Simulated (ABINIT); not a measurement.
# Barium (Im-3m): electron-phonon coupling

How strong is the electron-phonon coupling in Barium (Im-3m)?

Method: DFT PBEsol, scalar-relativistic, plane waves, PseudoDojo norm-conserving pseudopotentials, in ABINIT 10.8.3.

The database entry behind the starting cell differs from later determinations by our own check (0.1 to 0.3 % short, probably kX units), so it need not match the best structure at ambient conditions.

## (1) The structure

Symmetry: Im-3m, No. 229, cubic system. Conventional cell: a = 5.013 Å, b = 5.013 Å, c = 5.013 Å, α = 90.00°, β = 90.00°, γ = 90.00°. Nearest to Ba lie 8 Ba at 4.34 Å.

## (2) A probe with smearing

A first run with smearing and empty bands tells whether the crystal has a gap, which decides between fixed occupations and smearing later on.

Contents of probe.abi:

```
# ground state
tolvrs 1.0d-08
prtden 1
prtwf 1

# basis, mesh and filling
ecut 21.5
ngkpt 6 6 6
nshiftk 1
shiftk 0.0 0.0 0.0
istwfk *1
occopt 7
tsmear 0.005
nband 11
nstep 100
diemac 9.0
prtebands 0
prtgsr 0

# cell and atoms
acell 3*1.0 Angstrom
rprim 
    -2.5065 2.5065 2.5065
    2.5065 -2.5065 2.5065
    2.5065 2.5065 -2.5065
ntypat 1
znucl 56
natom 1
typat 1
xred 
    0.0 0.0 0.0
pp_dirpath "./pseudo"
pseudos "Ba.upf"
```

Run with:

```bash
OMP_NUM_THREADS=1 mpirun -n 4 abinit probe.abi > probe.log
```

Numbers of over 12 decimals in the logs are rounded to 6 here.

probe.abo, the main output file:

```text
[banners, grids, parts of the stress and lines that vanish by symmetry left out]
- input  file    -> probe.abi
- output file    -> probe.abo
- root for input  files -> probei
[...]
Symmetries : space group Im -3 m (#229); Bravais cI (body-center cubic)
[...]
mpw =        2038          nfft =       46656          nkpt =          16
[...]
== DATASET  1 ==================================================================
[...]
cutoff_energies: {ecut:  21.5, pawecutdg:  -1.0, }
[...]
ETOT  1  -28.087148800048    -2.809E+01 1.790E-02 3.663E-01
 ETOT  2  -28.092814719817    -5.666E-03 4.722E-04 3.161E-02
 ETOT  3  -28.092818417315    -3.697E-06 2.109E-04 1.520E-03
 ETOT  4  -28.092818597970    -1.807E-07 1.467E-04 4.966E-05
 ETOT  5  -28.092818604892    -6.922E-09 2.293E-05 1.383E-06
 ETOT  6  -28.092818605139    -2.476E-10 6.754E-05 2.322E-09
 At SCF step    6       vres2   =  2.32E-09 < tolvrs=  1.00E-08 =>converged.
[...]
sigma(1 1)=  1.86618784E-05  sigma(3 2)=  0.00000000E+00
  sigma(2 2)=  1.86618784E-05  sigma(3 1)=  0.00000000E+00
  sigma(3 3)=  1.86618784E-05  sigma(2 1)=  0.00000000E+00
[...]
convergence: {deltae: -2.476E-10, res2:  2.322E-09, residm:  6.754E-05, diffor: null, }
etotal    :  -2.80928186E+01
[...]
sigma(1 1)=  1.86618784E-05  sigma(3 2)=  0.00000000E+00
  sigma(2 2)=  1.86618784E-05  sigma(3 1)=  0.00000000E+00
  sigma(3 3)=  1.86618784E-05  sigma(2 1)=  0.00000000E+00
[...]
- sigma(1 1)=  5.49051419E-01  sigma(3 2)=  0.00000000E+00
- sigma(2 2)=  5.49051419E-01  sigma(3 1)=  0.00000000E+00
- sigma(3 3)=  5.49051419E-01  sigma(2 1)=  0.00000000E+00
[...]
fcart     -0.0000000000E+00 -0.0000000000E+00 -0.0000000000E+00
           strten      1.8661878426E-05  1.8661878426E-05  1.8661878426E-05
================================================================================

[key lines of the parts left out:]
pressure_GPa:  -5.4905E-01
```

Wall time 3.5 s (4 MPI ranks of AMD EPYC 9R14 (Zen 4), shared host); 13 s of CPU time.

This step gave:

| Quantity | Value |
| --- | --- |
| volume per atom | 62.99 Å³ |
| pressure | -0.5491 GPa |
| gap on the k-mesh | 0 eV |

No gap opens on this mesh, so smearing is kept; the printed pressure holds the stress of the finite basis too.

## (3) Relaxing the cell and atoms

The harmonic expansion needs vanishing forces, and a free crystal bears no stress, so cell and atoms are brought to rest. Stress is more sensitive to the basis than forces are: the last 3 Ha under the cutoff are smoothed with ecutsm, and the cutoff is raised above that of the later runs.

Contents of relax.abi:

```
# relaxation
ionmov 2
optcell 2
dilatmx 1.08
ntime 40
tolmxf 1.0d-05
tolvrs 1.0d-14
prtwf 0
prtden 0
chksymtnons 0

# basis, mesh and filling
ecut 28.0
ecutsm 3.0
ngkpt 8 8 8
nshiftk 1
shiftk 0.0 0.0 0.0
istwfk *1
occopt 7
tsmear 0.01
nband 11
nstep 100
diemac 1000000.0
prtebands 0
prtgsr 0

# cell and atoms
acell 3*1.0 Angstrom
rprim 
    -2.5065 2.5065 2.5065
    2.5065 -2.5065 2.5065
    2.5065 2.5065 -2.5065
ntypat 1
znucl 56
natom 1
typat 1
xred 
    0.0 0.0 0.0
pp_dirpath "./pseudo"
pseudos "Ba.upf"
```

Run with:

```bash
OMP_NUM_THREADS=1 mpirun -n 4 abinit relax.abi > relax.log
```

relax.abo, the main output file:

```text
[banners, grids, parts of the stress and lines that vanish by symmetry left out]
- input  file    -> relax.abi
- output file    -> relax.abo
- root for input  files -> relaxi
[...]
Symmetries : space group Im -3 m (#229); Bravais cI (body-center cubic)
[...]
mpw =        3812          nfft =       91125          nkpt =          29
[...]
== DATASET  1 ==================================================================
[...]
cutoff_energies: {ecut:  28.0, pawecutdg:  -1.0, }
[...]
ETOT  1  -28.086892670108    -2.809E+01 3.673E-02 6.451E-01
 ETOT  2  -28.093762549704    -6.870E-03 3.058E-03 5.388E-02
 ETOT  3  -28.093765117634    -2.568E-06 5.785E-04 3.131E-03
 ETOT  4  -28.093765296746    -1.791E-07 2.832E-04 1.840E-04
 ETOT  5  -28.093765307308    -1.056E-08 9.058E-05 4.196E-06
[...]
At SCF step   10       vres2   =  1.21E-16 < tolvrs=  1.00E-14 =>converged.
[...]
sigma(1 1)=  2.10799298E-05  sigma(3 2)=  0.00000000E+00
  sigma(2 2)=  2.10799298E-05  sigma(3 1)=  0.00000000E+00
  sigma(3 3)=  2.10799298E-05  sigma(2 1)=  0.00000000E+00
[...]
convergence: {deltae:  4.512E-13, res2:  1.210E-16, residm:  1.804E-05, diffor: null, }
etotal    :  -2.80937653E+01
[...]
ETOT  1  -28.093778996959    -2.809E+01 6.235E-06 4.574E-02
[...]
At SCF step    8       vres2   =  2.79E-15 < tolvrs=  1.00E-14 =>converged.
[...]
sigma(1 1)=  2.05983009E-05  sigma(3 2)=  0.00000000E+00
  sigma(2 2)=  2.05983009E-05  sigma(3 1)=  0.00000000E+00
  sigma(3 3)=  2.05983009E-05  sigma(2 1)=  0.00000000E+00
[...]
convergence: {deltae:  4.547E-13, res2:  2.793E-15, residm:  8.031E-08, diffor: null, }
etotal    :  -2.80937821E+01
[...]
ETOT  1  -28.089564207404    -2.809E+01 7.918E-03 6.668E+01
[...]
At SCF step   10       vres2   =  1.99E-16 < tolvrs=  1.00E-14 =>converged.
[...]
sigma(1 1)= -1.17105983E-06  sigma(3 2)=  0.00000000E+00
  sigma(2 2)= -1.17105983E-06  sigma(3 1)=  0.00000000E+00
  sigma(3 3)= -1.17105983E-06  sigma(2 1)=  0.00000000E+00
[...]
convergence: {deltae: -7.105E-14, res2:  1.987E-16, residm:  7.001E-08, diffor: null, }
etotal    :  -2.80941005E+01
[...]
ETOT  1  -28.094090010192    -2.809E+01 3.000E-07 1.710E-01
[...]
ETOT  7  -28.094101359718    -4.228E-13 3.096E-09 8.623E-13
 ETOT  8  -28.094101359717     6.821E-13 4.557E-10 5.637E-15
 At SCF step    8       vres2   =  5.64E-15 < tolvrs=  1.00E-14 =>converged.
[...]
sigma(1 1)=  5.37569017E-08  sigma(3 2)=  0.00000000E+00
  sigma(2 2)=  5.37569017E-08  sigma(3 1)=  0.00000000E+00
  sigma(3 3)=  5.37569017E-08  sigma(2 1)=  0.00000000E+00
[...]
convergence: {deltae:  6.821E-13, res2:  5.637E-15, residm:  4.557E-10, diffor: null, }
etotal    :  -2.80941014E+01
[...]
At Broyd/MD step   4, gradients are converged :
[...]
sigma(1 1)=  5.37569017E-08  sigma(3 2)=  0.00000000E+00
  sigma(2 2)=  5.37569017E-08  sigma(3 1)=  0.00000000E+00
  sigma(3 3)=  5.37569017E-08  sigma(2 1)=  0.00000000E+00
[...]
- sigma(1 1)=  1.58158265E-03  sigma(3 2)=  0.00000000E+00
- sigma(2 2)=  1.58158265E-03  sigma(3 1)=  0.00000000E+00
- sigma(3 3)=  1.58158265E-03  sigma(2 1)=  0.00000000E+00
[...]
fcart     -0.0000000000E+00 -0.0000000000E+00 -0.0000000000E+00
           strten      5.3756901712E-08  5.3756901712E-08  5.3756901712E-08
================================================================================

[key lines of the parts left out:]
pressure_GPa:  -1.5816E-03
Total energy (etotal) [Ha]= -2.80941013597169E+01
```

Wall time 29 s (4 MPI ranks); 1.9 min of CPU time.

The steps of the relaxation:

```
step  energy less that of the first step (eV)  largest force (eV/Å)  volume (Å³)
   1                                   0.0000                0.0000        62.99
   2                                  -0.0005                0.0000        62.87
   3                                  -0.0091                0.0000        58.27
   4                                  -0.0091                0.0000        58.50
```

```
conventional cell, symmetrised  before  after  change
                         a (Å)   5.013  4.891  -2.4 %
                         b (Å)   5.013  4.891  -2.4 %
                         c (Å)   5.013  4.891  -2.4 %
              volume (Å³/atom)   62.99  58.50  -7.1 %
```

Final coordinates:

```xyz
1
Lattice="-2.4455 2.4455 2.4455 2.4455 -2.4455 2.4455 2.4455 2.4455 -2.4455" Properties=species:S:1:pos:R:3 pbc="T T T"
Ba    0.0000    0.0000    0.0000
```

Numbers from this step:

```
volume per atom : 58.50 Å³
pressure        : -0.001582 GPa
```

The volume changes by -7.1 % in this run and stands -7.1 % from the first cell.

## (4) Ground state

The response is built on these wavefunctions, so the potential is converged far more tightly than an energy would need. Smearing stays on, as the first look found no gap above 0.3 eV.

Contents of gs.abi:

```
# ground state
tolvrs 1.0d-16
prtden 1
prtwf 1

# basis, mesh and filling
ecut 21.5
ngkpt 8 8 8
nshiftk 1
shiftk 0.0 0.0 0.0
istwfk *1
occopt 7
tsmear 0.01
nband 11
nstep 100
diemac 1000000.0
prtebands 0
prtgsr 0

# cell and atoms
acell 3*1.0 Angstrom
rprim 
    -2.445459851 2.445459851 2.445459851
    2.445459851 -2.445459851 2.445459851
    2.445459851 2.445459851 -2.445459851
ntypat 1
znucl 56
natom 1
typat 1
xred 
    0.0 0.0 0.0
pp_dirpath "./pseudo"
pseudos "Ba.upf"
```

Run with:

```bash
OMP_NUM_THREADS=1 mpirun -n 4 abinit gs.abi > gs.log
```

gs.abo, the main output file:

```text
[banners, grids, parts of the stress and lines that vanish by symmetry left out]
- input  file    -> gs.abi
- output file    -> gs.abo
- root for input  files -> gsi
[...]
Symmetries : space group Im -3 m (#229); Bravais cI (body-center cubic)
[...]
mpw =        1926          nfft =       46656          nkpt =          29
[...]
== DATASET  1 ==================================================================
[...]
cutoff_energies: {ecut:  21.5, pawecutdg:  -1.0, }
[...]
ETOT  1  -28.087678774564    -2.809E+01 2.299E-02 5.932E-01
 ETOT  2  -28.094080317520    -6.402E-03 2.388E-03 4.390E-02
 ETOT  3  -28.094086624143    -6.307E-06 3.472E-04 2.801E-03
 ETOT  4  -28.094086893207    -2.691E-07 1.778E-04 7.650E-05
 ETOT  5  -28.094086904497    -1.129E-08 6.950E-05 2.293E-06
[...]
ETOT  9  -28.094086904874     3.268E-13 2.388E-06 5.970E-14
 ETOT 10  -28.094086904874    -3.695E-13 4.193E-07 3.456E-17
 At SCF step   10       vres2   =  3.46E-17 < tolvrs=  1.00E-16 =>converged.
[...]
sigma(1 1)=  3.57932517E-07  sigma(3 2)=  0.00000000E+00
  sigma(2 2)=  3.57932517E-07  sigma(3 1)=  0.00000000E+00
  sigma(3 3)=  3.57932517E-07  sigma(2 1)=  0.00000000E+00
[...]
convergence: {deltae: -3.695E-13, res2:  3.456E-17, residm:  4.193E-07, diffor: null, }
etotal    :  -2.80940869E+01
[...]
sigma(1 1)=  3.57932517E-07  sigma(3 2)=  0.00000000E+00
  sigma(2 2)=  3.57932517E-07  sigma(3 1)=  0.00000000E+00
  sigma(3 3)=  3.57932517E-07  sigma(2 1)=  0.00000000E+00
[...]
- sigma(1 1)=  1.05307382E-02  sigma(3 2)=  0.00000000E+00
- sigma(2 2)=  1.05307382E-02  sigma(3 1)=  0.00000000E+00
- sigma(3 3)=  1.05307382E-02  sigma(2 1)=  0.00000000E+00
[...]
fcart     -0.0000000000E+00 -0.0000000000E+00 -0.0000000000E+00
           strten      3.5793251718E-07  3.5793251718E-07  3.5793251718E-07
================================================================================

[key lines of the parts left out:]
pressure_GPa:  -1.0531E-02
```

Wall time 6.2 s (4 MPI ranks).

This step gave:

```yaml
pressure: -0.01053 GPa
```

The cell stands at -0.011 GPa, close enough for phonons.

[end of part 1 of 5]

[Host names and launcher messages were left out of these logs when they were recorded.]

[Logs are printed without paths, hosts, clocks, repeated set-up lines and the standing remarks that a program may print on its own settings, such as how far it seeks lower states.]

[Hosts, paths, dates, database ids (printed as entryN), source tags and the programs' standing remarks are cut or masked in the printed files.]
